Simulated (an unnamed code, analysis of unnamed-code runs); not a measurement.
# V_O (F centre) (0) in a 135-atom cell of Li2O (Fm-3m), part 2 of 2

One charge state (0) of a vacancy in Li2O (Fm-3m), run in a cell of 135 host atoms with 1 O taken out.

unnamed code; plane-wave PAW DFT, LDA; relaxation and single points of a defect supercell.

So far: Starting point; Geometry, LDA.

**3. Single point**

Level of this step: plane-wave PAW DFT, LDA; single point of a neutral defect supercell on the structure relaxed with LDA (unnamed code).

This run also reports how far each state near the gap is spread.

q0.point/input.yaml reads:

```yaml
crystal:
  checkpoint: "../q0.relax_smeared.run"
  host: checkpoint
basis:
  ecutwfc: 420
  xc_grid: 2
hamiltonian:
  xc: lda
kpoints:
  mp_grid: { grid: [1, 1, 1] }
scf:
  occupations: { method: fermi_dirac, width: 0.01 }
  max_iter: 100
output:
  forces: true
  eigenvalues: true
  charged_corrections:
    epsilon: 2.93
    static_epsilon: 6.74
    defect_position: [0.333333, 0.666667, 0.6]
  eigenstates: { localisation: true }
  populations: true
  band_densities: [{ bands: [v1, v1] }, { bands: [c1, c1] }]
  write_density: true
  write_potential: true
  volumetric_format: npy
checkpoint:
  write: "../q0.point.run"
  compress: false
  write_wavefunctions: false
  write_every: 100000
```

Launch:

```bash
$ dft run input.yaml --threads 4 --pin off --max-ram 7536MiB --backend cpu --events-out ev --progress --plain --runs-dir out
```

Numbers of over 12 decimals in the logs are rounded to 6 here.

The program printed:

```text
[...]
crystal.checkpoint: the structure is that of <dir>, a `relax` run, at its step 5: its result, under lda at a charge of 0 e; 134 atoms read, 0 with a starting moment; no density is read with it (checkpoint.read); crystal.structure_sha256 for this input is
[...]
Crystal: 134 atoms, lattice volume = 1020.998 Å³
Basis set: ecut = 420 eV, 19973 PW (Γ), exchange–correlation on 128×128×216 points (8 copies of the dense FFT grid, shifted against one another)
Bands: 401, of which v1, the nominal top of the filled ones, is band 267 counted from 1 (266 counted from 0)
Symmetry: 1 space group operations
[...]
k-points: 1
[...]
SCF iter   1: F=—  HF=-42727.565897 eV  |F-HF|=—  |Δ(HF+E_count)|=         —  Δρ=1.65e-2  dr2=2.73e0  ethr=1.77e-3  ⟨swp⟩=5.0  Hψ=1564  notcnv=0  defer=84
[...]
SCF iter   9: F=-42726.329252 eV  HF=-42726.329252 eV  |F-HF|=3.19e-8  |Δ(HF+E_count)|=   6.98e-8  Δρ=1.85e-6  dr2=3.53e-8  ethr=1.87e-11  ⟨swp⟩=22.0  Hψ=3684  notcnv=0
SCF 1 converged in 9 iterations: F = -42726.329252 eV  dr2 = 3.53e-8
[...]
SCF converged after 9 iterations
Free energy (F): -42726.329252 eV
[...]
Internal energy: -42726.329252 eV  (E = F + TS)
E sigma→0 (E₀):  -42726.329252 eV
Fermi energy:    7.268781 eV
[...]
--- Forces (eV/Å), atoms counted from 1 ---
  atom   1  Li    -0.00138875     0.00134667    -0.00106032
  atom   2  Li    -0.00289835    -0.00145476     0.00293898
  [... 9 atoms left out ...]
  atom  12  O     -0.00038023    -0.00221717     0.00011146
  [... 9 atoms left out ...]
  atom  22  Li     0.00055492     0.00226264    -0.00037764
  [... 2 atoms left out ...]
  atom  25  Li     0.00294921     0.00216581    -0.00156564
  [... 11 atoms left out ...]
  atom  37  Li     0.00311700    -0.00193783    -0.00093819
  [... 3 atoms left out ...]
  atom  41  Li    -0.00040948     0.00013830     0.00071760
  [... 15 atoms left out ...]
  atom  57  O     -0.00062260     0.00108725     0.00254870
  [... 9 atoms left out ...]
  atom  67  Li    -0.00029466     0.00090950     0.00298665
  [... 3 atoms left out ...]
  atom  71  Li     0.00247020    -0.00080689     0.00218894
  [... 11 atoms left out ...]
  atom  83  Li     0.00528770     0.00179527    -0.00283699
  [... 2 atoms left out ...]
  atom  86  Li    -0.00387673    -0.00382308    -0.00441553
  [... 48 atoms left out ...]
  max |Σ_I F_I| component: 5.74e-6 eV/Å
--- Band table (eV) ---
[...]
--- Löwdin populations: 134 sites ---
  site symbol       q [e]
     0     Li      2.2779
     1     Li      2.2777
  [... 9 atoms left out ...]
    11      O      7.2847
  [... 9 atoms left out ...]
    21     Li      2.3927
  [... 2 atoms left out ...]
    24     Li      2.3746
  [... 11 atoms left out ...]
    36     Li      2.3926
  [... 3 atoms left out ...]
    40     Li      2.3911
  [... 15 atoms left out ...]
    56      O      7.2847
  [... 9 atoms left out ...]
    66     Li      2.3927
  [... 3 atoms left out ...]
    70     Li      2.3907
  [... 11 atoms left out ...]
    82     Li      2.3727
  [... 2 atoms left out ...]
    85     Li      2.3909
  [... 48 atoms left out ...]
  spilling = 0.014441 (of n_electrons = 534.000000)
--- Band densities, each state counted as filled ---
  window                                       electrons  max residual (eV)  cut levels
  bands: [v1, v1]                               2.000000            8.0e-10           0
  bands: [c1, c1]                               2.000000             1.1e-4           0
```

Elapsed: 9.3 s, on 4 threads of Intel Xeon 6975P-C (Granite Rapids), shared host; peak memory 1.5 GiB.

States next to the filling edge at the first k-point, on the run's own zero (eigenstates.tsv). The participation number counts the atoms that a state is spread over, of 134; bands count from 0.

| spin | band | energy (eV) | occupation | participation | largest share on | share |
| --- | --- | --- | --- | --- | --- | --- |
| both | 261 | 2.868 | 2.00 | 40.1 | O104 | 0.04 |
| both | 262 | 2.868 | 2.00 | 40.2 | O60 | 0.04 |
| both | 263 | 3.038 | 2.00 | 50.9 | O63 | 0.03 |
| both | 264 | 3.038 | 2.00 | 50.6 | O33 | 0.03 |
| both | 265 | 3.038 | 2.00 | 54.1 | O27 | 0.03 |
| both | 266 | 5.913 | 2.00 | 12.0 | Li37 | 0.10 |
| both | 267 | 8.624 | 0.00 | 95.2 | Li25 | 0.03 |
| both | 268 | 8.746 | 0.00 | 112.6 | Li96 | 0.02 |
| both | 269 | 8.822 | 0.00 | 101.8 | Li22 | 0.02 |
| both | 270 | 8.826 | 0.00 | 109.8 | Li94 | 0.02 |
| both | 271 | 8.837 | 0.00 | 107.5 | Li94 | 0.02 |

Under LDA at the zone centre alone, the highest filled state is spread over 12 of 134 atoms, and the lowest empty one, 2.71 eV above it, is spread over 95 of 134 atoms.

Valence electrons by atom (Löwdin), nearest atoms first, with the excess over far atoms of the same element, which can also hold differences between inequivalent host sites (the log counts sites from 0):

| atom | distance from the centre (Å) | electrons | excess |
| --- | --- | --- | --- |
| Li25 | 2.02 | 2.375 | 0.096 |
| Li37 | 2.03 | 2.393 | 0.114 |
| Li41 | 2.03 | 2.391 | 0.112 |
| Li86 | 2.03 | 2.391 | 0.112 |
| Li67 | 2.03 | 2.393 | 0.114 |
| Li22 | 2.03 | 2.393 | 0.114 |
| Li71 | 2.04 | 2.391 | 0.112 |
| Li83 | 2.04 | 2.373 | 0.094 |

Smooth density of the highest filled band in the ac plane at fractional y = 0.667, through the centre, with atoms of O within 0.45 Å of it.

Values in Å⁻³, 13 rows by 16 columns, each cell a mean:
```
0.00 0.00 0.00 0.00 0.00 0.00 0.00 0.00 0.00 0.00 0.00 0.00 0.00 0.00 0.00 0.00
0.00 0.00 0.00 0.00 0.00 0.00 0.00 0.00 0.00 0.00 0.00 0.00 0.00 0.00 0.00 0.00
0.02 0.00 0.00 0.00 0.00 0.03 0.00 0.00 0.00 0.00 0.00 0.00 0.00 0.00 0.00 0.01
0.00 0.00 0.01 0.02 0.03 0.02 0.01 0.00 0.00 0.00 0.00 0.00 0.00 0.00 0.00 0.00
0.01 0.00 0.03 0.08 0.10 0.10 0.07 0.03 0.00 0.00 0.00 0.00 0.00 0.00 0.00 0.00
0.01 0.00 0.01 0.04 0.09 0.11 0.11 0.08 0.03 0.00 0.01 0.01 0.00 0.00 0.00 0.01
0.00 0.00 0.00 0.00 0.01 0.03 0.04 0.04 0.02 0.00 0.00 0.00 0.00 0.00 0.00 0.00
0.00 0.00 0.00 0.00 0.01 0.03 0.00 0.00 0.00 0.00 0.02 0.01 0.00 0.00 0.00 0.00
0.00 0.00 0.00 0.00 0.00 0.01 0.00 0.00 0.00 0.00 0.00 0.01 0.00 0.00 0.00 0.00
0.00 0.00 0.00 0.00 0.00 0.00 0.00 0.00 0.00 0.00 0.00 0.00 0.00 0.00 0.00 0.00
0.00 0.00 0.00 0.00 0.00 0.00 0.00 0.00 0.00 0.00 0.00 0.00 0.00 0.00 0.00 0.00
0.00 0.00 0.00 0.00 0.00 0.00 0.00 0.00 0.00 0.00 0.00 0.00 0.00 0.00 0.00 0.00
0.00 0.00 0.00 0.00 0.00 0.00 0.00 0.00 0.00 0.00 0.00 0.00 0.00 0.00 0.00 0.00
```
Columns run along a (9.5 Å), rows up along c (15.9 Å). Atoms in or near the plane, at fractional coordinates: O at (0.00, 0.00), O at (0.00, 0.20), O at (0.00, 0.40), O at (0.00, 0.60), O at (0.00, 0.80), O at (0.33, 0.00), O at (0.33, 0.20), O at (0.33, 0.40), O at (0.33, 0.80), O at (0.67, 0.00), O at (0.67, 0.20), O at (0.67, 0.40), O at (0.67, 0.60), O at (0.67, 0.80).

Smooth density of the lowest empty band in the ac plane at fractional y = 0.667, through the centre, with atoms of O within 0.45 Å of it.

Ten steps, logarithmic in the rise over the least value, from '0' (0.00 × 1e-2 Å⁻³) to '9' (4.28 × 1e-2 Å⁻³), each cell a mean:
```
100022103552244312421112110
000000000110245542023221000
000112333210134432013444321
001222235432200112112444331
873132158962221124421223215
884134337985022110001000004
113466666432233200133332100
134567777766543200134544210
012345556655432113322333220
431001122221110014410000003
330134556666554221012334322
101344567777776532101345542
001332234566665422100123332
011222279963343269730000000
442122236973122147731232223
111111233442222210023444321
134442102233221100012344420
024554101100000000000012222
412443136520221001101221113
310122125630344313530233333
001110000110244420121013331
013332100000233320012100221
113443202100001100123331022
421343215641222002433332114
```
Columns run along a (9.5 Å), rows up along c (15.9 Å). Atoms in or near the plane, at fractional coordinates: O at (0.00, 0.00), O at (0.00, 0.20), O at (0.00, 0.40), O at (0.00, 0.60), O at (0.00, 0.80), O at (0.33, 0.00), O at (0.33, 0.20), O at (0.33, 0.40), O at (0.33, 0.80), O at (0.67, 0.00), O at (0.67, 0.20), O at (0.67, 0.40), O at (0.67, 0.60), O at (0.67, 0.80).

Valence density in the ac plane at fractional y = 0.667, through the centre, with atoms of O within 0.45 Å of it. It is the smooth field of the valence electrons, not physical close to the nuclei.

Ten even steps from '0' (0.1 e/Å³) to '9' (6.6 e/Å³), each cell a mean:
```
651000003651000003651000003
000000000000000000000000000
000000000000000000000000000
100000012100000012100000012
941000028941000038941000038
431000001441000002441000002
000000000000000000000000000
000000000000000000000000000
200000000000000023200000023
951000000000000027951000027
331000000000000001231000001
000000000000000000000000000
000000000000000000000000000
410000025410000025410000025
961000026961000016961000016
121000000121000000121000000
000000000000000000000000000
000000000000000000000000000
620000036620000036620000036
861000014851000014851000014
110000000110000000110000000
000000000000000000000000000
000000011000000011000000011
730000037730000038730000037
```
Columns run along a (9.5 Å), rows up along c (15.9 Å). Atoms in or near the plane, at fractional coordinates: O at (0.00, 0.00), O at (0.00, 0.20), O at (0.00, 0.40), O at (0.00, 0.60), O at (0.00, 0.80), O at (0.33, 0.00), O at (0.33, 0.20), O at (0.33, 0.40), O at (0.33, 0.80), O at (0.67, 0.00), O at (0.67, 0.20), O at (0.67, 0.40), O at (0.67, 0.60), O at (0.67, 0.80).

From the caveats of place-levels on the LDA run of this state at the zone centre alone, each cut to its opening words:

- charge 0: its only k-point is the zone centre, where a defect's energies can be off by tenths of an eV or more

**4. Summary of results**

* charge: 0
* total moment: none, the run has no spin polarisation
* energy gained in the first finished relaxation of this state as set up: 1.47 eV, from the randomly displaced start
* largest displacement from the ideal sites: 0.09 Å
* atoms nearest to the centre: Li 2.02, Li 2.03, Li 2.03, Li 2.03, Li 2.03, Li 2.03, Li 2.04, Li 2.04 Å
* highest filled state at the first k-point: spread over 12 of 134 atoms
* lowest empty state at the first k-point: 2.71 eV above it, spread over 95 of 134 atoms

At charge 0 the cell relaxes by 1.47 eV from its start (a figure that depends in part on that start) in its first finished relaxation; after the last one (LDA) atoms stand up to 0.09 Å from the ideal sites; at the first k-point the highest filled state is spread over 12 of 134 atoms and the lowest empty one lies 2.71 eV above it. place-levels (LDA) holds charge 0 at 0 μB, and puts (+1/0) at 2.51 eV above the valence top, with a gap of 4.96 eV. The energy fell by 1.474 eV from the randomly displaced start; against the sites as typed, Li86 ends farthest off, by 0.09 Å, once the mean shift is taken out. Limits: sampling at the zone centre alone can move energies of charged and open-shell states by tenths of an eV or more in cells of this size; LDA makes the gap too small and tends to spread out bound carriers.

[Logs are printed without paths, hosts, clocks, repeated set-up lines and the standing remarks that a program may print on its own settings, such as how far it seeks lower states.]

[Hosts, paths, dates, database ids (printed as entryN), source tags and the programs' standing remarks are cut or masked in the printed files.]

[A defect's name tells the site on which it was built; relaxed atoms can leave that site.]

[For some hosts the program warned that the k-mesh of the response run may be too coarse for force constants and the static dielectric constant; such warnings are not shown here.]
